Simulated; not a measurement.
# One crystal, many levels of theory: CaTiO3 (Perovskite)

What gap does each level of theory give for CaTiO3 (Perovskite), and in what time?

Calculated with an electronic-structure code; density functionals, hybrids and G0W0, plane waves, PAW.

In doubt: masses and optical values from hybrid runs of this build are listed as unsure (step 6), which bears on the screening that GW takes from such a start.

## (1) Set-up

Symmetry: Pnma, No. 62, orthorhombic system. The conventional cell has a = 5.440 Å, b = 7.639 Å, c = 5.380 Å, α = 90.00°, β = 90.00°, γ = 90.00°. Nearest to Ca lie 10 O at 2.36 to 3.05 Å. Nearest to Ti lie 6 O at 1.95 to 1.96 Å. Nearest to O lie 2 Ti at 1.95 Å and 4 Ca at 2.36 to 3.05 Å. O has 2 Ti at 1.96 Å and 3 Ca at 2.38 to 2.66 Å nearest. Farther neighbours and most contacts between anions are not listed.

The cell and positions come from the Crystallography Open Database and are kept as given unless a step says otherwise. The default PAW set here is soft_2. Its files were made with PBE.

## (2) LDA on the 4×4×4 mesh

Levels along a band path and on the mesh show where this functional puts the band edges.

This step: DFT, LDA, plane waves, PAW.

input.yaml reads:

```yaml
crystal:
  lattice:
    - [5.44, 0.0, 0.0]
    - [0.0, 7.639, 0.0]
    - [0.0, 0.0, 5.38]
  atoms:
    - { symbol: Ca, position: [0.0356, 0.25, 0.00648] }
    - { symbol: Ca, position: [0.9644, 0.75, 0.99352] }
    - { symbol: Ca, position: [0.4644, 0.75, 0.50648] }
    - { symbol: Ca, position: [0.5356, 0.25, 0.49352] }
    - { symbol: Ti, position: [0.5, 0.0, 0.0] }
    - { symbol: Ti, position: [0.5, 0.5, 0.0] }
    - { symbol: Ti, position: [0.0, 0.0, 0.5] }
    - { symbol: Ti, position: [0.0, 0.5, 0.5] }
    - { symbol: O, position: [0.9839, 0.25, 0.5711] }
    - { symbol: O, position: [0.0161, 0.75, 0.4289] }
    - { symbol: O, position: [0.5161, 0.75, 0.0711] }
    - { symbol: O, position: [0.4839, 0.25, 0.9289] }
    - { symbol: O, position: [0.2888, 0.0373, 0.2897] }
    - { symbol: O, position: [0.7112, 0.5373, 0.7103] }
    - { symbol: O, position: [0.2112, 0.9627, 0.7897] }
    - { symbol: O, position: [0.7888, 0.4627, 0.2103] }
    - { symbol: O, position: [0.7112, 0.9627, 0.7103] }
    - { symbol: O, position: [0.2888, 0.4627, 0.2897] }
    - { symbol: O, position: [0.7888, 0.0373, 0.2103] }
    - { symbol: O, position: [0.2112, 0.5373, 0.7897] }
kpoints:
  mp_grid: { grid: [4, 4, 4] }
  band_path:
    path:
      - [[0.0, 0.0, 0.0], [0.5, 0.0, 0.0], [0.5, 0.5, 0.0], [0.0, 0.5, 0.0], [0.0, 0.0, 0.0], [0.0, 0.0, 0.5], [0.5, 0.0, 0.5], [0.5, 0.5, 0.5], [0.0, 0.5, 0.5], [0.0, 0.0, 0.5]]
      - [[0.5, 0.0, 0.0], [0.5, 0.0, 0.5]]
      - [[0.0, 0.5, 0.0], [0.0, 0.5, 0.5]]
      - [[0.5, 0.5, 0.0], [0.5, 0.5, 0.5]]
    npoints: 10
hamiltonian:
  xc: lda
scf:
  occupations: { method: fermi_dirac, width: 0.02 }
  n_extra_bands: 10
output:
  eigenvalues: true
```

On the command line:

```bash
dft run input.yaml --threads 24 --pin off --max-ram 82944MiB --backend cuda --events-out ev --progress --plain --runs-dir out --devices 1 --max-vram 78GiB
```

Numbers of over 12 decimals in the logs are rounded to 6 here.

The log of the run:

```text
scf.n_extra_bands = 10 over 80 filled bands (N_el = 160.0): the run solves 90 bands
GPUs: using 1 of 1 available (devices: 1).
Engine: dft, aarch64-unknown-linux-gnu
Pseudopotentials: kind: paw
Pseudopotential: Ca, paw, valence charge 10, recommended cutoff 420 eV (normal), Ca.paw
Pseudopotential: Ti, paw, valence charge 12, recommended cutoff 420 eV (normal), Ti.paw
Pseudopotential: O, paw, valence charge 6, recommended cutoff 420 eV (normal), O.paw
Functional definition: SPW92
  exchange = slater_x
  correlation = pw_c
device memory: the entry about to start is reckoned to put 5.9 GiB on a device that reports 182.5 GiB free (of which the cap on the GPU budget leaves the run 78.0 GiB)
GPU FFT provider: cuFFT
GPU libraries: cuBLAS 13.8.1, cuFFT 12.4.0, cuSOLVER 12.3.2
GPU matrix products: emulated (plane waves: as basis.precision tells), large ones in fixed point in workspaces of 1.00 GiB
Crystal: 20 atoms, lattice volume = 223.572 Å³
Basis set: ecut = 420 eV, 4351 PW (Γ)
Bands: 90, of which v1, the nominal top of the filled ones, is band 80 counted from 1 (79 counted from 0)
Symmetry: 8 space group operations
Space group: Pnma (ITA 62), of the structure as read, at distance tolerance 6.1e-5 Å
k-points: 27 of 64
Non-local potential: Ca, projectors of the file, l = 0: 3, l = 1: 2, l = 2: 2
Non-local potential: Ti, projectors of the file, l = 0: 3, l = 1: 2, l = 2: 3, l = 3: 1
Non-local potential: O, projectors of the file, l = 0: 2, l = 1: 2, l = 2: 1
PAW form: soft (Blöchl's): semilocal exchange-correlation on the pseudo side does not see the compensation charge
PAW frozen core: Ca, regenerated for the run's functional, and the local potential with it (the file was generated under x = pbe(κ = 0.804, μ = 0.219515), c = pbe(β = 0.066725))
PAW frozen core: Ti, regenerated for the run's functional, and the local potential with it (the file was generated under x = pbe(κ = 0.804, μ = 0.219515), c = pbe(β = 0.066725))
PAW frozen core: O, regenerated for the run's functional, and the local potential with it (the file was generated under x = pbe(κ = 0.804, μ = 0.219515), c = pbe(β = 0.066725))
PAW one-centre angular grid: Ca, 110 points (default); XC on 64 Gauss nodes
PAW one-centre angular grid: Ti, 590 points (default); XC on 64 Gauss nodes
PAW one-centre angular grid: O, 110 points (default); XC on 64 Gauss nodes
Initial density: superposition of atomic densities (neutral atoms: chi_scale 0, normalization atom), corrected by the library's trained network
Initial wavefunctions: pseudopotential atomic-orbital guess
GPU buffer pool allocated for 77760 grid points (all kernels)
GPU transforms: local potential and band sums: pruned to the plane-wave sphere, on 40×54×36
Functional: x = slater, c = lda
SCF iter   1: F=—  HF=-23590.740346 eV  |F-HF|=—  |Δ(HF+E_count)|=         —  Δρ=2.04e-2  dr2=8.78e-1  ethr=1.77e-3  ⟨swp⟩=6.7  Hψ=10289  notcnv=0
preconditioner: auto → Resta (q_TF=auto, 2.580 Å⁻¹)  ε∞=6.5  [insulator: Δε(μ)=2.080 eV  Ē_g=11.630 eV  σ=0.020 eV  W_gap=1.00  n_scr=58 (ndim 8)  ℏωp=27.2 eV  f_vac=0.000  D(μ)=0.00/eV (n_scr^D=0)  ε∞_Penn≈6.5]
SCF iter   2: F=—  HF=-23590.559363 eV  |F-HF|=—  |Δ(HF+E_count)|=   1.81e-1  Δρ=4.94e-3  dr2=5.00e-2  ethr=5.49e-4  ⟨swp⟩=2.0  Hψ=4125  notcnv=0
SCF iter   3: F=—  HF=-23590.549732 eV  |F-HF|=—  |Δ(HF+E_count)|=   9.63e-3  Δρ=1.98e-3  dr2=5.44e-3  ethr=3.12e-5  ⟨swp⟩=2.0  Hψ=3633  notcnv=0
SCF iter   4: F=—  HF=-23590.549015 eV  |F-HF|=—  |Δ(HF+E_count)|=   7.16e-4  Δρ=2.11e-4  dr2=6.08e-5  ethr=3.40e-6  ⟨swp⟩=2.8  Hψ=4494  notcnv=0
SCF iter   5: F=—  HF=-23590.548433 eV  |F-HF|=—  |Δ(HF+E_count)|=   5.82e-4  Δρ=4.50e-5  dr2=5.01e-6  ethr=3.80e-8  ⟨swp⟩=1.1  Hψ=2492  notcnv=0
SCF iter   6: F=—  HF=-23590.548434 eV  |F-HF|=—  |Δ(HF+E_count)|=   7.33e-7  Δρ=1.20e-5  dr2=2.86e-7  ethr=3.13e-9  ⟨swp⟩=2.0  Hψ=3350  notcnv=0
SCF iter   7: F=-23590.548434 eV  HF=-23590.548434 eV  |F-HF|=3.50e-8  |Δ(HF+E_count)|=   2.49e-8  Δρ=5.31e-6  dr2=4.79e-8  ethr=6.25e-11  ⟨swp⟩=4.1  Hψ=6938  notcnv=0
SCF 1 converged in 7 iterations: F = -23590.548434 eV  dr2 = 4.79e-8
[...]
device memory: the entry about to start is reckoned to put 23.5 GiB on a device that reports 182.5 GiB free (of which the cap on the GPU budget leaves the run 78.0 GiB)
NSCF: frozen V_eff on 124 k-points, pencils in batches of 32, up to order 396
SCF converged after 7 iterations
Free energy (F): -23590.548434 eV
Harris-Foulkes:  -23590.548434 eV  (|F-HF|=3.50e-8)
Internal energy: -23590.548434 eV  (E = F + TS)
E sigma→0 (E₀):  -23590.548434 eV
Fermi energy:    9.842584 eV
--- Per-component energies (eV) ---
  E_band       = -1101.408500
  E_kinetic    = 4299.419802
  E_local      = -9485.328327  (includes V_loc(G=0)·N_el)
  E_nonlocal   = 889.201626
  E_hartree    = 3435.712728
  E_xc         = -1810.910487
  E_vxc        = -2302.936131  (∫ρ·V_xc dr)
  E_paw        = -9014.478541  (= ΣΔE_a)
  E_vpaw       = -1373.224474  (= ΣTr[D̂ρ^β])
  E_aug_tail   = 0.030552  (compensation charges beyond the density's cutoff)
  E_ewald      = -11907.795309
  E_core_change = 3.599522  (= ΣΔE_core)
  E_smearing   = -0.000000  (= −TS)
  E_closure    = -0.000000  (closes the sum)
  Σ components = -23590.548434   (vs F -23590.548434, Δ=0.00e0)
--- Band table (eV; the first three rows and the last of 27) ---
  k-point 0: bands = [... 76 lower, 8.5840, 8.6154, 8.6402, 8.6686, 11.0059, 11.0129, 11.0941, 11.2327, ... 6 higher]
  k-point 1: bands = [... 76 lower, 8.4747, 8.5102, 8.5127, 8.5842, 11.3227, 11.3657, 11.5284, 11.6444, ... 6 higher]
  k-point 2: bands = [... 76 lower, 8.2440, 8.2440, 8.3980, 8.3980, 11.9635, 11.9635, 11.9994, 11.9994, ... 6 higher]
  k-point 26: bands = [... 76 lower, 8.3351, 8.3351, 8.3351, 8.3351, 11.9967, 11.9967, 11.9967, 11.9967, ... 6 higher]
```

Elapsed: 1.9 s, on 1 × NVIDIA GB200 (shared by 2 runs) with 24 threads of Arm Neoverse V2, shared host; peak memory 1.1 GiB; 4.8 s of CPU time.

In the SCF lines HF is the Harris–Foulkes energy and dr2 the Hartree energy of the density residual, in eV; the loop may stop once dr2 is under the threshold and the program's other checks hold. Hψ counts applications of the Hamiltonian.

This step gave:

| Quantity | Value |
| --- | --- |
| filled bands | 80 |
| gap | 2.337 eV |
| valence top at | Γ |
| conduction bottom at | Γ |
| least direct gap | 2.337 eV |

Over mesh and path the gap is 2.337 eV, direct, at k = Γ.

## (3) HSE06 on the 4×2×4 mesh

HSE06 mixes in a quarter of exact exchange at short range.

This step: DFT, HSE06, plane waves, PAW.

input.yaml, the sections that differ from step 2:

```yaml
kpoints:
  mp_grid: { grid: [4, 2, 4] }
  band_path:
    path:
      - [0.0, 0.0, 0.0]
      - [0.5, 0.0, 0.0]
      - [0.5, 0.5, 0.0]
      - [0.0, 0.5, 0.0]
      - [0.0, 0.0, 0.5]
      - [0.5, 0.0, 0.5]
      - [0.5, 0.5, 0.5]
      - [0.0, 0.5, 0.5]
    npoints: 1
hamiltonian:
  xc: hse06
scf:
  occupations: { method: fixed }
  n_extra_bands: 10
# crystal, output: as in step 2
```

The log of the run:

```text
[...]
GPUs: using 1 of 1 available (devices: 1).
[...]
davidson cushion auto → on  (no smearing: the cushion is to keep the highest requested band from converging to the state above it; pin scf.eigensolver.cushion to override)
[...]
Crystal: 20 atoms, lattice volume = 223.572 Å³
Basis set: ecut = 420 eV, 4351 PW (Γ)
Bands: 90, of which v1, the nominal top of the filled ones, is band 80 counted from 1 (79 counted from 0)
Symmetry: 8 space group operations
[...]
k-points: 18 of 32
[...]
SCF iter   1: F=—  HF=-24108.488554 eV  |F-HF|=—  |Δ(HF+E_count)|=         —  Δρ=1.44e-3  dr2=2.85e-3  ethr=1.77e-3  ⟨swp⟩=7.7  Hψ=8111  notcnv=0
[...]
SCF iter   3: F=-24108.501029 eV  HF=-24108.500621 eV  |F-HF|=4.08e-4  |Δ(HF+E_count)|=   1.73e-5  Δρ=4.36e-4  dr2=1.80e-4  ethr=8.59e-7  ⟨swp⟩=3.1  Hψ=4226  notcnv=0
SCF 1 stopped early in 3 iterations: F = -24108.501029 eV  dr2 = 1.80e-4
[...]
hybrid outer 1: dexx = +1.586e-1 eV, tail = 6.86e-4 eV
[...]
SCF 3 converged in 5 iterations: F = -24108.187077 eV  dr2 = 4.37e-8
hybrid outer 2: dexx = +1.487e-5 eV, tail = 2.12e-7 eV, Δε = 6.61e-3 eV (about 1.55e-4 eV left of the loop's levels)
[...]
Stability not checked: this state was not tested for a lower state beside it, because the functional holds exact exchange (a hybrid, or Hartree-Fock), whose exchange loop this test does not read (fock_operator; see scf.lower_state_search)
Free energy (F): -24108.187077 eV
Frozen-core exchange: fock
[...]
Internal energy: -24108.187077 eV  (E = F + TS)
E sigma→0 (E₀):  -24108.187077 eV
Fermi energy:    8.030600 eV
[...]
--- Band table (eV; the first three rows and the last of 18) ---
[...]
```

Wall time 15 s (1 × NVIDIA GB200 (shared by 2 runs) with 24 threads); peak memory 2.2 GiB.

Numbers from this step:

* gap: 3.914 eV
* valence top at: Γ
* conduction bottom at: Γ
* least direct gap: 3.914 eV
* exact-exchange fraction: 0.25

Over mesh and listed points the gap is 3.914 eV, direct, at k = Γ. HSE06 against LDA: 3.914 − 2.337 = +1.577 eV. The runs also differ in mesh (4×4×4 and 4×2×4), so how much of this comes from the functional alone is not known.

## (4) PBE0 on the 4×2×4 mesh

PBE0 mixes in a quarter of exact exchange at all distances.

This step: DFT, PBE0, plane waves, PAW.

Changes to input.yaml since step 3:

```diff
@@ -40,3 +40,3 @@
 hamiltonian:
-  xc: hse06
+  xc: pbe0
 scf:
```

The log of the run:

```text
[...]
GPUs: using 1 of 1 available (devices: 1).
[...]
Crystal: 20 atoms, lattice volume = 223.572 Å³
Basis set: ecut = 420 eV, 4351 PW (Γ)
Bands: 90, of which v1, the nominal top of the filled ones, is band 80 counted from 1 (79 counted from 0)
Symmetry: 8 space group operations
[...]
k-points: 18 of 32
[...]
Frozen-core exchange: fock
[...]
hybrid outer 1: dexx = +2.046e-1 eV, tail = 4.70e-4 eV
[...]
SCF 3 converged in 6 iterations: F = -24111.209046 eV  dr2 = 5.35e-8
[...]
Free energy (F): -24111.209049 eV
Frozen-core exchange: fock
[...]
Internal energy: -24111.209049 eV  (E = F + TS)
E sigma→0 (E₀):  -24111.209049 eV
Fermi energy:    7.651442 eV
[...]
--- Band table (eV; the first three rows and the last of 18) ---
[...]
```

Run time: 16 s. Hardware: 1 × NVIDIA GB200 (shared by 2 runs) with 24 threads; peak memory 2.1 GiB.

Numbers from this step:

* gap: 4.646 eV
* valence top at: Γ
* conduction bottom at: Γ
* least direct gap: 4.646 eV
* exact-exchange fraction: 0.25

Over mesh and listed points the gap is 4.646 eV, direct, at k = Γ. PBE0 against HSE06: 4.646 − 3.914 = +0.732 eV, with the same mesh, files and cutoff, and both edges at the same k points.

## (5) G0W0@LDA, 4×2×4 mesh, 932 empty bands, screening to 150 eV

G0W0 replaces the xc potential by a self-energy built once from the orbitals of the start. Levels are corrected in the window of bands that the input names, at points of the mesh.

This step: G0W0 on LDA, plane waves, PAW.

Changes to input.yaml since step 4:

```diff
@@ -28,19 +28,11 @@
   mp_grid: { grid: [4, 2, 4] }
-  band_path:
-    path:
-      - [0.0, 0.0, 0.0]
-      - [0.5, 0.0, 0.0]
-      - [0.5, 0.5, 0.0]
-      - [0.0, 0.5, 0.0]
-      - [0.0, 0.0, 0.5]
-      - [0.5, 0.0, 0.5]
-      - [0.5, 0.5, 0.5]
-      - [0.0, 0.5, 0.5]
-    npoints: 1
 hamiltonian:
-  xc: pbe0
+  xc: lda
 scf:
   occupations: { method: fixed }
-  n_extra_bands: 10
-output:
-  eigenvalues: true
+gw:
+  n_empty_bands: 932
+  ecut_chi: 150.0
+  qp_bands: [v4, c4]
+  qp_kpoints: band_edges
+  screening: { model: contour_deformation }
```

The log of the run:

```text
GPUs: using 1 of 1 available (devices: 1).
[...]
Crystal: 20 atoms, lattice volume = 223.572 Å³
Basis set: ecut = 420 eV, 4351 PW (Γ)
Bands: 100, of which v1, the nominal top of the filled ones, is band 80 counted from 1 (79 counted from 0)
Symmetry: 8 space group operations
[...]
k-points: 18 of 32
[...]
11    82     12.0743   -14.0259    -6.9652   -22.4084  0.7107    13.5475    13.4917  root
    11    83     12.1140   -14.1333    -6.9166   -22.4621  0.7102    13.5819    13.5262  root
[...]
17    81     11.9942   -14.2726    -6.8105   -22.4927  0.7119    13.4577    13.4038  root
    17    82     11.9942   -14.2726    -6.8105   -22.4927  0.7119    13.4577    13.4038  root
    17    83     11.9942   -14.2726    -6.8105   -22.4927  0.7119    13.4577    13.4038  root
    17    84     11.9942   -14.2726    -6.8105   -22.4927  0.7119    13.4577    13.4038  root
[key lines of the parts left out:]
SCF converged after 8 iterations
```

Run time: 46 s. Hardware: 1 × NVIDIA GB200 (shared by 2 runs) with 24 threads; peak memory 5 GiB; 2.2 min of CPU time.

Numbers from this step:

```yaml
bands_summed: 1012
rpa_eps_infinity_on_this_mesh_eigenvalues: 6.215, 6.327, 6.471
plane_waves_in_the_screening_matrix: 923
g0w0_gap_over_the_corrected_points: 4.057 eV
k_of_the_valence_top: 0, 0, 0
k_of_the_conduction_bottom: 0, 0, 0
starting_gap_on_the_mesh: 2.334 eV
z_at_the_valence_top: 0.7258
z_at_the_conduction_bottom: 0.7337
least_direct_g0w0_gap_over_the_corrected_points: 4.057 eV
```

Over all 18 irreducible mesh points the G0W0 gap is 4.057 eV, direct, at k = Γ. The LDA gap of this run on the mesh is 2.334 eV. Other states bound it: the two that bound the G0W0 gap lie 2.341 eV apart in LDA, so state for state the correction is 4.057 − 2.341 = +1.716 eV, while gap against gap it is 4.057 − 2.334 = +1.723 eV.

## (6) G0W0@HSE06, 4×2×4 mesh, 433 empty bands, screening to 90 eV

This step: G0W0 on HSE06, plane waves, PAW.

Changes to input.yaml since step 5:

```diff
@@ -29,3 +29,3 @@
 hamiltonian:
-  xc: lda
+  xc: hse06
 scf:
@@ -33,4 +33,4 @@
 gw:
-  n_empty_bands: 932
-  ecut_chi: 150.0
+  n_empty_bands: 433
+  ecut_chi: 90
   qp_bands: [v4, c4]
```

The log of the run:

```text
GPUs: using 1 of 1 available (devices: 1).
[...]
Crystal: 20 atoms, lattice volume = 223.572 Å³
Basis set: ecut = 420 eV, 4351 PW (Γ)
Bands: 100, of which v1, the nominal top of the filled ones, is band 80 counted from 1 (79 counted from 0)
Symmetry: 8 space group operations
[...]
k-points: 18 of 32
[...]
11    81     13.0954   -13.3588    -6.0834   -20.3808  0.7603    14.0471    14.0340  root
    11    82     13.0954   -13.3588    -6.0834   -20.3808  0.7603    14.0471    14.0340  root
    11    83     13.1308   -13.4487    -6.0563   -20.4492  0.7600    14.0882    14.0750  root
[...]
17    81     12.9902   -13.5362    -5.9919   -20.4799  0.7614    13.9551    13.9419  root
    17    82     12.9902   -13.5362    -5.9919   -20.4799  0.7614    13.9551    13.9419  root
    17    83     12.9902   -13.5362    -5.9919   -20.4799  0.7614    13.9551    13.9419  root
    17    84     12.9902   -13.5362    -5.9919   -20.4799  0.7614    13.9551    13.9419  root
```

It took 65 s on 1 × NVIDIA GB200 (shared by 2 runs) with 24 threads; peak memory 3.8 GiB.

This step gave:

```
bands summed                                    : 513
RPA ε∞ on this mesh (eigenvalues)               : 4.405, 4.432, 4.512
plane waves in the screening matrix             : 427
G0W0 gap over the corrected points              : 4.365 eV
k of the valence top                            : 0, 0, 0
k of the conduction bottom                      : 0, 0, 0
starting gap on the mesh                        : 3.914 eV
Z at the valence top                            : 0.7753
Z at the conduction bottom                      : 0.7783
least direct G0W0 gap over the corrected points : 4.365 eV
```

Over all 18 irreducible mesh points the G0W0 gap is 4.365 eV, direct, at k = Γ. The HSE06 gap of this run on the mesh is 3.914 eV. The two states that bound the G0W0 gap lie that far apart at the start, so the correction of the gap is 4.365 − 3.914 = +0.451 eV. G0W0@HSE06 against G0W0@LDA with 513 bands (a further run, in the table below): 4.365 − 4.039 = +0.326 eV, with the same mesh, files and cutoffs, and both edges at the same k points.

(Continued in part 2 of 2.)

[Paths, hosts, dates, memory and timing lines, banners, echoed tables and standing remarks are left out of the program output.]

[Logs are printed without paths, hosts, clocks, repeated set-up lines and the standing remarks that a program may print on its own settings, such as how far it seeks lower states.]

[Runs of the session that timed out or met a known fault of the program may be left out.]

[Cells called generated may have been cut or substituted from an entry of the Crystallography Open Database or the Materials Project.]

[Hosts, paths, dates, database ids (printed as entryN), source tags and the programs' standing remarks are cut or masked in the printed files.]

[Where an RPA ε∞ is given, it is that of the G0W0 mesh and is not shown converged in it. Names of k-points follow the symmetry that the program found, which can be lower than the space group named. Band edges on a path are those of the sampled points; other points can move an edge, and change direct to indirect where valleys lie close.]

[Hybrid gaps are those of their k-mesh and are not shown converged in it.]
